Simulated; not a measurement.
An input for the program (SrCu2SnS4 (P3_121)):

```yaml
crystal:
  lattice:
    - [6.3465826589, 0.0, 0.0]
    - [-3.1732913294, 5.4963018098, 0.0]
    - [0.0, 0.0, 15.591788]
  atoms:
    - { symbol: Sr, position: [0.562144, 0.0, 0.83333333] }
    - { symbol: Sr, position: [0.0, 0.562144, 0.16666667] }
    - { symbol: Sr, position: [0.437856, 0.437856, 0.5] }
    - { symbol: Cu, position: [0.436505, 0.36384, 0.254545] }
    - { symbol: Cu, position: [0.563495, 0.927335, 0.07878833] }
    - { symbol: Cu, position: [0.36384, 0.436505, 0.745455] }
    - { symbol: Cu, position: [0.63616, 0.072665, 0.58787833] }
    - { symbol: Cu, position: [0.927335, 0.563495, 0.92121167] }
    - { symbol: Cu, position: [0.072665, 0.63616, 0.41212167] }
    - { symbol: Sn, position: [0.704893, 0.0, 0.33333333] }
    - { symbol: Sn, position: [0.295107, 0.295107, 0.0] }
    - { symbol: Sn, position: [0.0, 0.704893, 0.66666667] }
    - { symbol: S, position: [0.763817, 0.64668, 0.337993] }
    - { symbol: S, position: [0.882863, 0.236183, 0.00465967] }
    - { symbol: S, position: [0.35332, 0.117137, 0.67132633] }
    - { symbol: S, position: [0.117137, 0.35332, 0.32867367] }
    - { symbol: S, position: [0.236183, 0.882863, 0.99534033] }
    - { symbol: S, position: [0.64668, 0.763817, 0.662007] }
    - { symbol: S, position: [0.954786, 0.440973, 0.546119] }
    - { symbol: S, position: [0.486187, 0.045214, 0.21278567] }
    - { symbol: S, position: [0.045214, 0.486187, 0.78721433] }
    - { symbol: S, position: [0.440973, 0.954786, 0.453881] }
    - { symbol: S, position: [0.513813, 0.559027, 0.12054767] }
    - { symbol: S, position: [0.559027, 0.513813, 0.87945233] }
kpoints:
  mp_grid: { grid: [6, 6, 2] }
  band_path:
    path:
      - [[0.0, 0.0, 0.0], [0.5, 0.0, 0.0], [0.33333333, 0.33333333, 0.0], [0.0, 0.0, 0.0], [0.0, 0.0, 0.5], [0.5, 0.0, 0.5], [0.33333333, 0.33333333, 0.5], [0.0, 0.0, 0.5]]
      - [[0.5, 0.0, 0.5], [0.5, 0.0, 0.0]]
      - [[0.33333333, 0.33333333, 0.5], [0.33333333, 0.33333333, 0.0]]
    npoints: 10
hamiltonian:
  xc: lda
scf:
  occupations: { method: fermi_dirac, width: 0.02 }
  n_extra_bands: 12
output:
  eigenvalues: true
  write_density: true
  write_potential: true
  elf: true
  volumetric_format: npy
```

```sh
dft run input.yaml --threads 3 --pin off --max-ram 92160MiB --backend cuda --events-out ev --progress --plain --runs-dir out --devices 1 --max-vram 13GiB
```

Q: Estimate wall time and host memory on 1 × NVIDIA H100 80GB HBM3 (shared by 6 runs) with 3 threads of AMD EPYC 7R13 (Zen 3), shared host.

It took 22 s; on shared hardware allow 11 s to 43 s. Peak host memory was 1.5 GiB. The sizes that set the cost: 10625 plane waves a state, 14 irreducible k points and 9 SCF cycles.

[Paths, hosts, dates, memory and timing lines, banners, echoed tables and standing remarks are left out of the program output.]

[Logs are printed without paths, hosts, clocks, repeated set-up lines and the standing remarks that a program may print on its own settings, such as how far it seeks lower states.]

[Runs of the session that timed out or met a known fault of the program may be left out.]

[Cells called generated may have been cut or substituted from an entry of the Crystallography Open Database or the Materials Project.]

[Hosts, paths, dates, database ids (printed as entryN), source tags and the programs' standing remarks are cut or masked in the printed files.]
